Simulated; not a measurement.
# Bands by layer and vacuum level of the (001) face of LiPb (slab Li3Pb2), part 2 of 3

How far below the vacuum do the levels of the (001) face of LiPb (slab Li3Pb2) lie, and where along the normal do they sit? Spin–orbit coupling is left out of the bands unless a step names it.

DFT, LDA, plane-wave PAW, default files, scalar-relativistic.

So far, work function, upper face (eV): step 3 (relaxing the atoms) 3.02.

## Step 4: Layer-resolved bands, DOS and potential

This is the main run. States are solved along the surface zone's path and weighed by where they lie along the normal, since photoemission sees the top layers.

Input file input.yaml:

```yaml
crystal:
  lattice:
    - [3.5418427564, 0.0, 0.0]
    - [0.0, 3.5418427564, 0.0]
    - [0.0, 0.0, 23.0836855128]
  atoms:
    - { symbol: Li, position: [0.5, 0.5, 0.6310961839] }
    - { symbol: Pb, position: [1.0, 1.0, 0.5705999629] }
    - { symbol: Li, position: [0.5, 0.5, 0.5] }
    - { symbol: Pb, position: [1.0, 1.0, 0.4294000371] }
    - { symbol: Li, position: [0.5, 0.5, 0.3689038161] }
kpoints:
  mp_grid: { grid: [10, 10, 1] }
scf:
  occupations: { method: fermi_dirac, width: 0.05 }
  n_extra_bands: 8
hamiltonian:
  xc: lda
  pseudopotentials: { kind: paw }
output:
  forces: true
  write_potential: true
  volumetric_format: []
  efg: { contact_densities: true }
  dos:
    projected: true
    de: 0.05
    e_range: [-30, 12]
    method: { smearing: { sigma: 0.15, scheme: gaussian } }
  eigenstates:
    kpoints:
      - [0.5, 0.5, 0.0]
      - [0.475, 0.475, 0.0]
      - [0.45, 0.45, 0.0]
      - [0.425, 0.425, 0.0]
      - [0.4, 0.4, 0.0]
      - [0.375, 0.375, 0.0]
      # [... 40 more points ...]
      - [0.5, 0.42857143, 0.0]
      - [0.5, 0.46428571, 0.0]
    e_range: [-8.0, 4.0]
    unfold:
      supercell_matrix: [[1, 0, 0], [0, 1, 0], [0, 0, 1]]
      layers:
        axis: 3
        edges: [0.173283, 0.442462, 0.461641, 0.538359, 0.557538, 0.826717]
```

Run with:

```
$ dft run input.yaml --threads 2 --pin off --max-ram 4096MiB --backend cpu --events-out ev --progress --plain --runs-dir out
```

Numbers of over 12 decimals in the logs are rounded to 6 here.

The program printed:

```text
[...]
Crystal: 5 atoms, lattice volume = 289.577 Å³
Basis set: ecut = 420 eV, 5641 PW (Γ)
Bands: 27, of which v1, the nominal top of the filled ones, is band 19 counted from 1 (18 counted from 0)
Symmetry: 16 space group operations
[...]
k-points: 21 of 100
[...]
SCF iter   1: F=—  HF=-23810.535387 eV  |F-HF|=—  |Δ(HF+E_count)|=         —  Δρ=3.28e-3  dr2=3.52e-2  ethr=1.77e-3  ⟨swp⟩=9.9  Hψ=3555  notcnv=0  defer=6
[...]
SCF iter   7: F=-23810.517273 eV  HF=-23810.517273 eV  |F-HF|=2.72e-9  |Δ(HF+E_count)|=   2.48e-8  Δρ=1.38e-6  dr2=1.39e-8  ethr=2.70e-10  ⟨swp⟩=16.9  Hψ=4544  notcnv=0
SCF 1 converged in 7 iterations: F = -23810.517273 eV  dr2 = 1.39e-8
[...]
SCF converged after 7 iterations
Free energy (F): -23810.517273 eV
[...]
Internal energy: -23810.505565 eV  (E = F + TS)
E sigma→0 (E₀):  -23810.511419 eV
Entropy (-TS):   -0.011708 eV (-2.342 meV/atom)
Fermi energy:    0.698781 eV
[...]
--- Forces (eV/Å), atoms counted from 1 ---
  atom   1  Li     0.00000000     0.00000000     0.02871475
  atom   2  Pb     0.00000000     0.00000000     0.07324795
  atom   3  Li     0.00000000     0.00000000     0.00000000
  atom   4  Pb     0.00000000     0.00000000    -0.07324795
  atom   5  Li     0.00000000     0.00000000    -0.02871475
  max |Σ_I F_I| component: 6.31e-30 eV/Å
[...]
atom   1  Li V_zz =    +0.101644   η = 0.0000   by run symmetry: allowed
            electrostatic potential = -160.121586 V   contact ρ = 91.435030 e/Å³
  atom   2  Pb V_zz =    -9.724065   η = 0.0000   by run symmetry: allowed
            electrostatic potential = -17468.402026 V   contact ρ = 16468865.698122 e/Å³
  atom   3  Li V_zz =    -0.013103   η = 0.0000   by run symmetry: allowed
            electrostatic potential = -160.786089 V   contact ρ = 91.384579 e/Å³
  atom   4  Pb V_zz =    -9.724065   η = 0.0000   by run symmetry: allowed
            electrostatic potential = -17468.402026 V   contact ρ = 16468865.698122 e/Å³
  atom   5  Li V_zz =    +0.101644   η = 0.0000   by run symmetry: allowed
            electrostatic potential = -160.121586 V   contact ρ = 91.435030 e/Å³
--- Band table (eV; the first three rows and the last of 21) ---
  k-point 0: bands = [... 15 lower, -2.5756, -0.4181, 1.4817, 2.6969, 2.6969, 2.7210, 3.6311, 3.9363, ... 4 higher]
  k-point 1: bands = [... 15 lower, -2.4887, -0.3167, 1.5814, 1.6901, 2.6541, 2.8392, 2.9540, 3.7491, ... 4 higher]
  k-point 2: bands = [... 15 lower, -2.2449, -0.0535, -0.0360, 0.9293, 1.9014, 3.1776, 3.2555, 4.0993, ... 4 higher]
  k-point 20: bands = [... 15 lower, -2.2220, -2.2220, -1.0378, -1.0378, 0.8920, 2.8394, 2.9681, 3.4796, ... 4 higher]
```

The job ended after 12 s (2 threads of Arm Neoverse V2, shared host; peak memory 0.57 GiB; 22 s of CPU time).

Numbers from this step:

```
free energy                                    : -23810.5173 eV
energy at zero smearing                        : -23810.5114 eV
smearing term TS                               : 0.01171 eV
Fermi energy                                   : 0.6988 eV
share of occupied states in no projected shell : 0.0081 of the occupied states in the window
DOS at the Fermi level                         : 1.587 states/eV/cell
work function, upper face                      : 3.033 eV
work function, lower face                      : 3.033 eV
```

A(k,E), total over k along the path and E. Zero: Fermi level.

Ten even steps from '0' (0.01 eV⁻¹) to '9' (5.33 eV⁻¹), each cell a mean:
```
554112002352132451122234545965
532001200345866200233435343135
000200023334232012100000000000
000020016551114320000012410000
000002142412222200012221220000
210001634100001110210000011012
012004363000000222000000012210
001353321221012340000000013300
014644200012221012000000122120
553145100000000011100012200245
002421210000000002432220002310
454100022100000123320000221034
210000000222222200212232112222
000000000000000000021112221000
000000000000000000002221000000
000000000000000000000000000000
000000000000000000000000000000
000000000000000000000000000000
100000000000000000000000000001
122000000000000000000000000221
001200000000000000000000012100
220120000000000000000001220022
```
Columns: k along the path (Å⁻¹) from 0 to 3.03; rows upwards: E (eV) from -7.7 to 2.76.

A(k,E), top over k along the path and E. Zero: Fermi level.

Ten even steps from '_' (0.00 eV⁻¹) to '@' (1.81 eV⁻¹), each cell a mean:
```
++++==....--____----**::..::::==++::..--==--==++**++++@@**++
==----____..--..__==++++##****::____::====++==++====--..--==
______::____..--====--==..::::__::--::______________________
________::____..##**++....::====::__________..::==..________
__________--..==::==::--------::______::--::::....::________
::..______..##----..________......__::..__________....__..::
__..::____====**--____________::::--..____________..::::..__
____..--++----::::--::......::--==________________..----____
__..==**==--::______..::--::..__..::____________..::::..::__
****--..--==____________________......______..::::____::==**
____..--::__::..__________________::==::::::..______::--..__
--====..______..::..____________::--::::________::::..__----
::..______________..::::::::::::____....------::....::::::::
______________________________________::........::::________
________________________________________..::::..____________
____________________________________________________________
____________________________________________________________
____________________________________________________________
..________________________________________________________..
::::::________________________________________________::::::
____..::__________________________________________..::..____
::::__..::____________________________________..--::____::::
```
Columns: k along the path (Å⁻¹) from 0 to 3.03; rows upwards: E (eV) from -7.7 to 2.76.

A(k,E), middle over k along the path and E. Zero: Fermi level.

Values in eV⁻¹, 12 rows by 16 columns, each cell a mean:
```
0.65 0.30 0.07 0.06 0.08 0.21 0.38 0.40 0.33 0.08 0.11 0.13 0.31 0.30 0.54 0.68
0.05 0.07 0.06 0.04 0.18 0.46 0.35 0.26 0.10 0.07 0.03 0.04 0.17 0.09 0.03 0.05
0.14 0.02 0.07 0.13 0.35 0.26 0.09 0.20 0.10 0.02 0.12 0.14 0.12 0.18 0.03 0.14
0.26 0.24 0.10 0.34 0.38 0.03 0.02 0.03 0.19 0.10 0.02 0.01 0.01 0.16 0.30 0.26
0.05 0.29 0.48 0.39 0.05 0.10 0.11 0.11 0.19 0.08 0.02 0.02 0.05 0.35 0.27 0.06
0.15 0.28 0.53 0.32 0.05 0.02 0.01 0.02 0.05 0.28 0.34 0.34 0.33 0.09 0.26 0.15
0.53 0.32 0.03 0.07 0.31 0.31 0.26 0.29 0.33 0.37 0.17 0.11 0.11 0.12 0.24 0.52
0.03 0.02 0.01 0.01 0.02 0.04 0.09 0.06 0.02 0.02 0.21 0.24 0.24 0.23 0.07 0.03
0.01 0.01 0.00 0.00 0.00 0.01 0.01 0.01 0.01 0.01 0.02 0.04 0.02 0.01 0.01 0.01
0.01 0.01 0.00 0.00 0.00 0.00 0.00 0.00 0.00 0.00 0.00 0.01 0.01 0.00 0.01 0.01
0.11 0.06 0.00 0.00 0.00 0.00 0.00 0.00 0.00 0.00 0.00 0.00 0.00 0.01 0.07 0.11
0.24 0.09 0.07 0.00 0.00 0.00 0.00 0.00 0.00 0.00 0.00 0.01 0.05 0.09 0.09 0.24
```
Columns: k along the path (Å⁻¹) from 0 to 3.03; rows upwards: E (eV) from -7.7 to 2.76.

Peaks of A(k,E) at the labelled points: for each region the eleven nearest the zero at most, each over 6 % of that point's highest, and the highest may be left out; weight and spread sum the levels within three half widths or 0.3 eV, so near peaks share levels. Peaks of the spectral function, the first 40 of 52 rows:

```csv
point,weight on,E (eV),A (1/eV),weight near the peak,rms spread of levels (eV)
M,total,-7.46,3.205,1,0
M,total,-6.32,3.197,1,0
M,total,-2.92,6.424,2,0
M,total,-1.74,6.423,2,0
M,total,0.2,3.222,1,0
M,total,2.18,4.731,2,0.064
M,total,2.24,4.777,2,0.064
M,total,2.78,6.623,2,0
M,top,-7.46,0.9,0.28,0
M,top,-6.32,1.167,0.366,0
M,top,-2.92,1.819,0.565,0
M,top,-1.74,2.524,0.788,0
M,top,0.2,0.952,0.295,0
M,top,2.24,1.511,0.621,0.064
M,top,2.78,2.153,0.651,0
M,middle,-7.46,0.808,0.253,0
M,middle,-6.32,0.328,0.101,0
M,middle,-2.92,1.745,0.546,0
M,middle,-1.74,0.457,0.138,0
M,middle,0.2,1.168,0.365,0
M,middle,2.16,0.97,0.378,0.063
M,middle,2.78,1.991,0.61,0
Γ,total,-3.28,3.188,1,0
Γ,total,-1.12,3.212,1,0
Γ,total,0.78,3.275,1,0
Γ,total,2,9.512,3,0.011
Γ,top,-3.28,0.985,0.309,0
Γ,top,-1.12,1.298,0.405,0
Γ,top,0.78,1.457,0.449,0
Γ,top,2,2.967,0.94,0.012
Γ,middle,-3.28,1.054,0.332,0
Γ,middle,-1.12,0.332,0.103,0
Γ,middle,0.78,0.276,0.082,0
Γ,middle,2,2.124,0.67,0.008
X,total,-4.06,3.246,1,0
X,total,-3.3,3.263,1,0
X,total,-2.12,3.205,1,0
X,total,0.76,3.198,1,0
X,total,2.08,3.546,2,0.148
X,total,2.38,3.518,1,0
```

The DOS has structure finer than the step of the table below, so its rows give means over 1 eV, whole bins alone (the curve runs from -18.8 to 4.28 eV). Peaks (eV: height): total -16.7: 56.4; Pb 6p -2.3: 2.45, -1.1: 1.80, -0.6: 1.76, 2.6: 1.63; Pb 6s -9.0: 1.54, -8.6: 1.12, -7.8: 1.30, 0.3: 0.218; Li 2s -10.2: 0.275, 2.1: 1.61, 3.4: 0.815, 3.9: 0.694; Li 2p* 2.8: 1.71, 3.5: 2.67, 3.9: 2.86.

* holds the states left over by the projection beside any projected weight of its own. The DOS by E, zero at the Fermi level; means over each step; values in states/eV/cell:

```csv
E (eV),total,Pb 6p,Pb 6s,Li 2s,Li 2p*,Pb 5d
-18,0,0,0,0,0,0
-17,18.3,0.0184,0.00762,0.0161,0,18.2
-16,1.71,0.00241,6.8e-4,3.9e-4,0,1.71
-15,0,0,0,0,0,0
-14,0,0,0,0,0,0
-13,0,0,0,0,0,0
-12,0,0,0,0,0,0
-11,0.0863,0.00276,0.0471,0.0363,1.4e-4,0
-10,0.753,0.0533,0.482,0.214,0.00235,0.00107
-9,1.53,0.153,1.21,0.155,0.00792,0.00579
-8,1.19,0.140,1.01,0.0347,0.00551,0.00337
-7,0.399,0.0464,0.349,0.00269,0.00112,3.5e-4
-6,0.0410,0.00230,0.0386,0,5.8e-5,0
-5,0,6.5e-6,0,0,0,0
-4,0.355,0.288,0.00743,0.0537,0.00511,5.6e-4
-3,1.81,1.54,0.0378,0.199,0.0319,0.00343
-2,2.17,1.89,0.0875,0.121,0.0608,0.00512
-1,1.91,1.47,0.152,0.184,0.0929,0.00468
0,1.63,1.09,0.164,0.274,0.0961,0.00381
1,1.94,1.16,0.146,0.385,0.247,0.00331
2,2.72,1.03,0.0740,1.05,0.558,0.00470
3,3.51,1.03,0.0258,0.801,1.65,0.00358
```

Simulated valence spectra by photon energy, shown to 13 eV, since a deeper line would dwarf them at some energies; the 100 % can be that line's tail at the edge; this run's widths, added to any smearing of the DOS itself: Gaussian 0.35 eV, Lorentzian 0.2 eV. The intensity by binding energy, zero at the Fermi level; values in % of the maximum within 13 eV:

```csv
binding energy (eV),21.2 eV,100 eV,1486.7 eV,2984.3 eV,5950 eV
-1.0,1.83,4.31,2.72,2.57,2.17
-0.5,4.31,7.31,5.07,4.98,4.45
0.0,30.3,38.7,29.3,29.9,28.2
0.5,59.9,69.1,55.9,57.5,54.2
1.0,71.2,78.0,67.6,69.7,65.9
1.5,73.8,73.7,68.7,71.0,66.9
2.0,90.3,88.8,81.4,84.3,79.2
2.5,96.0,96.6,84.8,87.8,82.5
3.0,76.0,78.6,64.8,67.0,62.7
3.5,43.9,48.2,38.7,39.8,37.1
4.0,16.6,21.4,15.6,15.7,14.3
4.5,3.78,8.86,5.63,5.32,4.48
5.0,1.75,7.34,4.37,3.96,3.17
5.5,1.30,7.56,4.57,4.11,3.30
6.0,1.50,9.20,6.77,6.29,5.48
6.5,4.03,16.9,18.7,18.4,17.8
7.0,6.77,24.4,29.3,29.1,28.7
7.5,12.4,40.6,52.3,52.4,52.3
8.0,20.5,64.5,84.9,85.3,85.7
8.5,21.9,68.7,84.8,85.0,85.1
9.0,25.3,83.3,98.0,98.1,98.1
9.5,20.4,72.4,75.6,75.1,74.5
10.0,13.0,51.7,43.4,42.4,41.0
10.5,8.39,42.0,28.8,27.3,25.2
11.0,1.59,26.4,13.7,11.7,8.71
11.5,-,28.0,13.1,10.7,7.01
12.0,-,33.4,15.1,12.1,7.61
12.5,-,41.4,18.3,14.7,8.98
```

Maxima picked by a test of local sharpness, so broad peaks and shoulders can be missing; peaks within 0.45 eV of a curve's cut are left out. Valence peaks, by row:

```csv
photon energy (eV),binding energy (eV),height (% of the maximum within 13 eV),main shell,its share (%)
21.2,9.1,25.75,Pb 6s,58.2
21.2,2.3,100,Pb 6p,94.67
21.2,1.25,76.22,Pb 6p,93.63
100,16.7,30982,Pb 5d,99.99
100,9.15,86.38,Pb 6s,57.99
100,2.35,100,Pb 6p,74.42
100,1.15,79.59,Pb 6p,69.1
1487,16.7,13386,Pb 5d,99.98
1487,9.1,100,Pb 6s,85.72
1487,8.15,86.01,Pb 6s,86.1
1487,2.3,89.78,Pb 6p,87.01
1487,1.25,72.2,Pb 6p,81.55
2984,16.7,10596,Pb 5d,99.98
2984,9.1,100,Pb 6s,87.31
2984,8.15,86.37,Pb 6s,87.33
2984,2.3,92.92,Pb 6p,88.42
2984,1.25,74.57,Pb 6p,83.05
5950,16.7,6264,Pb 5d,99.97
5950,9.1,100,Pb 6s,90.37
5950,8.1,86.74,Pb 6s,90.16
5950,2.3,87.41,Pb 6p,88.99
5950,1.25,70.44,Pb 6p,83.24
```

From the Fermi level. The planar mean, electrostatic potential by z:

```csv
z (Å),"planar mean, electrostatic potential (eV)"
0,3.03
1,3.03
2,3.03
3,3.03
4,3.03
5,3.02
6,2.95
7,2.51
8,-0.0641
9,-3.82
10,-9.36
11,-1.48
12,-1.46
13,-9.24
14,-4.52
15,-0.578
16,2.43
17,2.94
18,3.02
19,3.03
20,3.03
21,3.03
22,3.03
```

Broadened DOS, unweighted empty DOS against E, zero at the Fermi level; read off at these points:

```csv
E (eV),"broadened DOS, unweighted empty DOS (states/eV/cell)"
-0.93,2.0e-5
-0.82,1.4e-4
-0.72,7.6e-4
-0.53,0.0136
-0.42,0.0434
-0.33,0.116
-0.23,0.260
-0.03,0.805
0.07,1.14
0.17,1.43
0.28,1.63
0.47,1.84
0.57,1.92
0.68,2.00
0.78,2.05
0.88,2.07
0.97,2.04
1.07,1.97
1.18,1.88
1.27,1.78
1.48,1.65
1.57,1.67
1.68,1.80
1.77,2.05
1.98,2.74
2.08,3.08
2.17,3.34
2.27,3.55
2.48,3.87
2.58,3.92
2.67,3.86
2.77,3.69
2.98,3.22
3.08,3.10
3.17,3.12
3.27,3.24
3.48,3.48
3.58,3.55
3.67,3.62
```

The spectra weight each projected shell by its atomic cross section (Dirac–Hartree–Slater) and angular factor, for unpolarised light with the analyser at 90° from the beam. Broadening, on top of any smearing of the DOS itself: a Gaussian of 0.35 eV and a Lorentzian of 0.2 eV plus 0 times the binding energy (full widths), Fermi edge at 300 K. Each atom is damped by exp[−depth/(λ cos θ)], θ = 0° from the normal, λ from the universal curve. Curves are cut 10 eV under the photon energy, above any shell that the free atom's threshold puts out of reach, or at the lower edge of the window: 11.2 eV at 21.2 eV, 18.9 eV at 100 eV, 18.9 eV at 1486.7 eV, 18.9 eV at 2984.3 eV and 18.9 eV at 5950 eV. A star in tables and legends marks shells that hold the states left over by the projection (0.8 % of the filled ones), a stand-in for orbitals that the files don't project on. Dipole terms alone, which is rough above 3 keV; no background, satellites or final-state effects.

Share of each shell in the spectrum's area (%), by photon energy:

```csv
shell,21.2 eV,100 eV,1486.7 eV,2984.3 eV,5950 eV
Li 2s,7.4,0.3,0.0,0.0,0.0
Pb 6s,12.1,0.6,2.4,3.1,5.2
Pb 6p,80.3,1.0,2.3,3.0,4.7
Pb 5d,0.0,98.0,95.2,93.9,90.1
```

Cross sections used, in Mb an electron:

```csv
shell,21.2 eV,100 eV,1486.7 eV,2984.3 eV,5950 eV
Li 2s,0.47,0.018,1.1e-5,1.2e-6,1.3e-7
Pb 6s,0.31,0.014,4.9e-4,1.5e-4,4.6e-5
Pb 6p,0.99,0.014,2.8e-4,9.0e-5,2.4e-5
Pb 5d,-,0.35,0.0037,9.0e-4,1.5e-4
```

Regions along c: top from 12.9 to 19.1 Å, middle from 10.7 to 12.4 Å.

States with weight above 0.08 nearest the zero at M of the zone, within the window kept, -8.0 to 2.9 eV (levels that the program groups as degenerate share a row):

```csv
E (eV),"weight, total","weight, top","weight, middle"
-7.46,1.00,0.28,0.25
-6.31,1.00,0.37,0.10
-2.92,2.00,0.56,0.55
-1.74,2.00,0.79,0.14
0.19,1.00,0.29,0.36
2.14,1.00,0.29,0.23
2.27,1.00,0.33,0.15
2.78,2.00,0.65,0.61
```

States with weight above 0.08 nearest the zero at Γ of the zone, within the window kept, -8.0 to 2.9 eV (levels that the program groups as degenerate share a row):

```csv
E (eV),"weight, total","weight, top","weight, middle"
-3.27,1.00,0.31,0.33
-1.12,1.00,0.41,0.10
0.78,1.00,0.45,0.08
2.00,2.00,0.55,0.58
2.02,1.00,0.39,0.09
```

States with weight above 0.08 nearest the zero at X of the zone, within the window kept, -8.0 to 2.9 eV (levels that the program groups as degenerate share a row):

```csv
E (eV),"weight, total","weight, top","weight, middle"
-7.98,1.00,0.37,0.10
-4.06,1.00,0.30,0.23
-3.30,1.00,0.36,0.10
-2.11,1.00,0.30,0.35
0.77,1.00,0.37,0.14
2.08,1.00,0.43,0.11
2.37,1.00,0.47,0.03
```

The largest force component on a free atom is 0.073 eV/Å, so the geometry isn't quite at rest for these settings. At the Fermi level the DOS is 1.59 states/eV a cell, and on the broadened curves Pb 6p holds 66 % of the total there.

(Part 2 of 3 ends here.)

[Logs are printed without paths, hosts, clocks, repeated set-up lines and the standing remarks that a program may print on its own settings, such as how far it seeks lower states.]

[Hosts, paths, dates, database ids (printed as entryN), source tags and the programs' standing remarks are cut or masked in the printed files.]

[Maps of the electrostatic potential energy from the program leave out the sawtooth potential of an applied field or a dipole correction, so their vacuum need not be flat; work functions include it.]
